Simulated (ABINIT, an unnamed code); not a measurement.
# BaLiF3 (Pm-3m): G0W0 with ABINIT, start to end, part 3 of 3

How does a plane-wave GW calculation on BaLiF3 (Pm-3m) run from the first input to the gap?

ABINIT 10.8.3.22 (patched build); LDA and many-body steps on it, plane waves. Known limits of the many-body steps: not at the basis limit; no spin-orbit coupling; coarse k mesh.

So far. Step 4 (Empty states on the mesh, 2×2×2 mesh, 132 bands): On this mesh the gap is 6.550 eV. Step 5 (Screening, 2×2×2 mesh, 120 bands, screening to 176.9 eV): Local fields lower ε∞ by 8 %. On a Γ-centred mesh this coarse the value itself is usually too large, while a short band sum pulls it down.

### Step 6. Self-energy, 2×2×2 mesh, 120 bands, screening to 176.9 eV

The self-energy is evaluated for the states that the input lists, and the levels follow from it, in one-shot runs by the linearised quasiparticle equation.

This step: G0W0 on LDA, plane waves, norm-conserving pseudopotentials.

The input, run.abi:

```
acell 3*1.0 Angstrom
rprim 
  3.988581640000 0.000000000000 0.000000000000
  0.000000000000 3.988581640000 0.000000000000
  0.000000000000 0.000000000000 3.988581640000
ntypat 3
znucl 56 3 9
natom 5
typat 1 2 3 3 3
xred 
  0.000000000000 0.000000000000 0.000000000000
  0.500000000000 0.500000000000 0.500000000000
  0.000000000000 0.500000000000 0.500000000000
  0.500000000000 0.500000000000 0.000000000000
  0.500000000000 0.000000000000 0.500000000000
pp_dirpath "pseudos"
pseudos "Ba.upf, Li.upf, F.upf"
ecut 36
ngkpt 2 2 2
nshiftk 1
shiftk 0 0 0
kptopt 1
chksymbreak 0
istwfk *1
occopt 1
irdwfk 1
optdriver 4
nband 120
gwcalctyp 0
ecutsigx 36
symsigma 1
nkptgw 1
kptgw 
  0.0000000000 0.0000000000 0.0000000000
bdgw 
  15 19
ecuteps 6.5
irdscr 1
ppmodel 1
indata_prefix "in"
outdata_prefix "out"
tmpdata_prefix "tmp"
```

On the command line:

```console
$ abinit run.abi > log
```

Numbers of over 12 decimals in the logs are rounded to 6 here.

The program printed:

```text
.Version 10.8.3.22 of ABINIT. v10.8.2 released Aug 2026.

 Symmetries : space group Pm -3 m (#221); Bravais cP (primitive cubic)
[... echo of the input left out ...]
== DATASET  1 ==================================================================
-   mpi_nproc: 1, omp_nthreads: -1 (-1 if OMP is not activated)

--- !DatasetInfo
iteration_state: {dtset: 1, }
dimensions: {natom: 5, nkpt: 4, mband: 120, nsppol: 1, nspinor: 1, nspden: 1, mpw: 4468, }
cutoff_energies: {ecut:  36.0, pawecutdg:  -1.0, }
electrons: {nelect:   3.40000000E+01, charge:   0.00000000E+00, occopt:   1.00000000E+00, tsmear:   1.00000000E-02, }

 SIGMA: Calculation of the GW corrections

 Based on a program developped by R.W. Godby, V. Olevano, G. Onida, and L. Reining.
 Incorporated in ABINIT by V. Olevano, G.-M. Rignanese, and M. Torrent.
.Using double precision arithmetic ; gwpc =  8

[... cell and pseudopotentials left out ...]
--------------------------------------------------------------------------------

 ==== K-mesh for the wavefunctions ====
 Number of points in the irreducible wedge :     4
[... list of points left out ...]
 Together with 48 symmetry operations and time-reversal symmetry
 yields     8 points in the full Brillouin Zone.

 ==== Q-mesh for screening function ====
 Number of points in the irreducible wedge :     4
[... list of points left out ...]
 Together with 48 symmetry operations and time-reversal symmetry
 yields     8 points in the full Brillouin Zone.

 vcoul_init : cutoff-mode = AUXILIARY_FUNCTION
 q-points for optical limit:   1
     1)      0.000010    0.000020    0.000030
 setmesh: FFT mesh size selected  =    45x   45x   45
          total number of points  =        91125

 Number of electrons calculated from density =   34.0000; Expected =   34.0000
 average of density, n =  0.079401
 r_s =    1.4433
 omega_plasma =   27.1812 [eV]

 === KS Band Gaps ===
  >>>> For spin  1
   Minimum direct gap =   6.5504 [eV], located at k-point      :   0.0000  0.0000  0.0000
   Fundamental gap    =   6.5504 [eV], Top of valence bands at :   0.0000  0.0000  0.0000
                                       Bottom of conduction at :   0.0000  0.0000  0.0000
 SIGMA fundamental parameters:
 PLASMON POLE MODEL  1
 number of plane-waves for SigmaX                 4385
 number of plane-waves for SigmaC and W            341
 number of plane-waves for wavefunctions          4385
 number of bands                                   120
 number of independent spin polarizations            1
 number of spinorial components                      1
 number of k-points in IBZ                           4
 number of q-points in IBZ                           4
 number of symmetry operations                      48
 number of k-points in BZ                            8
 number of q-points in BZ                            8
 number of frequencies for dSigma/dE                 9
 frequency step for dSigma/dE [eV]                0.25
 number of omega for Sigma on real axis              0
 max omega for Sigma on real axis  [eV]           0.00
 zcut for avoiding poles [eV]                     0.10

 EPSILON^-1 parameters (SCR file):
 dimension of the eps^-1 matrix on file            341
 dimension of the eps^-1 matrix used               341
 number of plane-waves for wavefunctions          4385
 number of bands                                   120
 number of q-points in IBZ                           4
 number of frequencies                               2
 number of real frequencies                          1
 number of imag frequencies                          1

 matrix elements of self-energy operator (all in [eV])

 Perturbative Calculation

--- !SelfEnergy_ee
iteration_state: {dtset: 1, }
kpoint     : [   0.000,    0.000,    0.000, ]
spin       : 1
KS_gap     :    6.550
QP_gap     :    9.773
Delta_QP_KS:    3.222
data: !SigmaeeData |
     Band     E0 <VxcDFT>   SigX SigC(E0)      Z dSigC/dE  Sig(E)    E-E0       E
       15   1.789 -22.500 -29.824   5.348   0.804  -0.245 -24.088  -1.588   0.201
       16   1.789 -22.500 -29.824   5.348   0.804  -0.245 -24.088  -1.588   0.201
       17   1.789 -22.500 -29.824   5.348   0.804  -0.245 -24.088  -1.588   0.201
       18   8.340 -10.222  -4.967  -3.392   0.877  -0.140  -8.588   1.634   9.974
       19   8.340 -10.222  -4.967  -3.392   0.877  -0.140  -8.588   1.634   9.974

== END DATASET(S) ==============================================================
================================================================================

 -outvars: echo values of variables after computation  --------
           etotal      0.0000000000E+00
            nband         120
             nkpt           4
          spgroup         221
 [... the other variables as echoed above ...]

 Calculation completed.
```

This step gave:

| Item | Value |
| --- | --- |
| G0W0 gap on the points computed | 9.773 eV |
| starting gap on the mesh | 6.550 eV |
| k of the valence top | 0, 0, 0 |
| k of the conduction bottom | 0, 0, 0 |
| Z at the valence top | 0.804 |
| Z at the conduction bottom | 0.877 |
| least direct G0W0 gap on the computed points | 9.773 eV |

The gap on the mesh goes from 6.55 eV to 9.77 eV, a correction of +3.22 eV.

Limits: finite bands, cutoff and mesh; no spin-orbit coupling; coarse k mesh. v1 is the top filled band, c1 the lowest empty one. The levels before and after the correction (eV, zero at the valence-band top of each column):

|  | conduction bottom | valence top |
| --- | --- | --- |
| Kohn-Sham | 6.55 | 0.00 |
| G0W0 | 9.77 | 0.00 |

|  | level | energy (eV) |
| --- | --- | --- |
| Kohn-Sham | Γ v3-v1 | 0.000 |
| Kohn-Sham | Γ c1-c2 | 6.550 |
| G0W0 | Γ v3-v1 | 0.000 |
| G0W0 | Γ c1-c2 | 9.773 |

### Step 8. Results

```yaml
lda_gap: 6.55 eV, direct
g0w0_gap_on_the_mesh: 9.77 eV
gw_settings: 2×2×2 mesh, 120 bands, screening to 176.9 eV, Godby-Needs plasmon pole
known_limits: not at the basis limit; no spin-orbit coupling; coarse k mesh
```

What this shows: G0W0 moves the gap on the mesh from 6.55 eV to 9.77 eV (+3.22 eV), with Z of 0.80 and 0.88 at the edges. Local fields lower the RPA ε∞ on this mesh from 2.93 to 2.69; a Γ-centred mesh this coarse tends to raise both, most where the direct gap is narrow, while a short band sum lowers them. Only 1 of the mesh's irreducible points was corrected, so a valley elsewhere could overtake. Bands and cutoff are finite, so the gap is not at the basis limit. The miss can reach some tenths of an eV and take either sign; the mesh is an error of its own. In the G0W0 run levels were corrected at 1 k point alone, so a gap called «on the mesh» is the least over those, and an edge elsewhere would be missed. The 2×2×2 mesh is coarse for this cell, which bears on the long-range parts of exchange and screening. This is the ideal cubic cell; many perovskites, halides above all, are cubic only on average, and local tilts or off-centring can widen the gap. The many-body steps are scalar-relativistic: spin-orbit coupling is not in them.

[Paths, hosts, dates, memory and timing lines, banners, echoed tables and standing remarks are left out of the program output.]

[Logs are printed without paths, hosts, clocks, repeated set-up lines and the standing remarks that a program may print on its own settings, such as how far it seeks lower states.]

[Runs of the session that timed out or met a known fault of the program may be left out.]

[Hosts, paths, dates, database ids (printed as entryN), source tags and the programs' standing remarks are cut or masked in the printed files.]

[G0W0 gaps are taken among the corrected bands and points alone; a level outside them can change the order at an edge.]

[Where the unnamed code stands beside ABINIT at settings called matched, ABINIT's density can come from a denser mesh and the files from another edition; pairs whose starting gaps differed by over 0.03 eV were left out, so agreement reads better than it is.]
